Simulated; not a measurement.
# Direct or indirect: Ba2HN (R-3m)

```xyz
4
Lattice="2.0130 1.1622 6.8310 -2.0130 1.1622 6.8310 0.0000 -2.3244 6.8310" Properties=species:S:1:pos:R:3 pbc="T T T"
Ba    0.0000    0.0000   15.5739
Ba    0.0000    0.0000    4.9191
N     0.0000    0.0000   10.2465
H     0.0000    0.0000    0.0000
```

Method: PBEsol, independent particles, without spin-orbit coupling, line width 0.1 eV (Gaussian). The band structure gives a fundamental gap of 1.00 eV. The spectrum of vertical transitions near the edge:

```tsv
E (eV)	Im ε, E ∥ xy	Im ε, E ∥ z
0.54	0.00	0.00
0.66	0.00	0.00
0.78	0.00	0.00
0.90	0.00	0.00
1.02	0.00	0.00
1.14	0.01	0.01
1.26	0.23	0.31
1.38	0.85	0.92
1.50	1.46	1.00
1.62	2.24	1.05
1.74	2.92	1.28
1.86	3.47	1.64
1.98	4.06	2.49
2.10	5.36	6.67
2.22	7.33	12.98
2.34	7.83	14.79
2.46	7.34	12.22
2.58	6.90	8.62
```

Question: Is the gap direct or indirect, and about where do vertical transitions set in?

Answer: Indirect, by the band path, whose least direct gap is 1.30 eV. The curves fit this: they stay near zero above 1.00 eV and rise only from about 1.3 eV, though a forbidden direct transition would look alike. Lines are broadened by 0.1 eV, which spreads the edge, and phonons, which would give weak absorption from the fundamental gap up, are left out.

What the underlying runs cost (PBEsol, Ba2HN, 4 atoms, k-mesh 7×7×7, cutoff 420 eV), all on 4 threads of Intel Xeon at 2.50GHz (Skylake/Cascade Lake), shared host:

| run | dense mesh | wall time |
| --- | --- | --- |
| SCF and bands | – | 5.7 s |
| SCF and optical response | 8×8×8 | 2.2 min |

[Logs are printed without paths, hosts, clocks, repeated set-up lines and the standing remarks that a program may print on its own settings, such as how far it seeks lower states.]
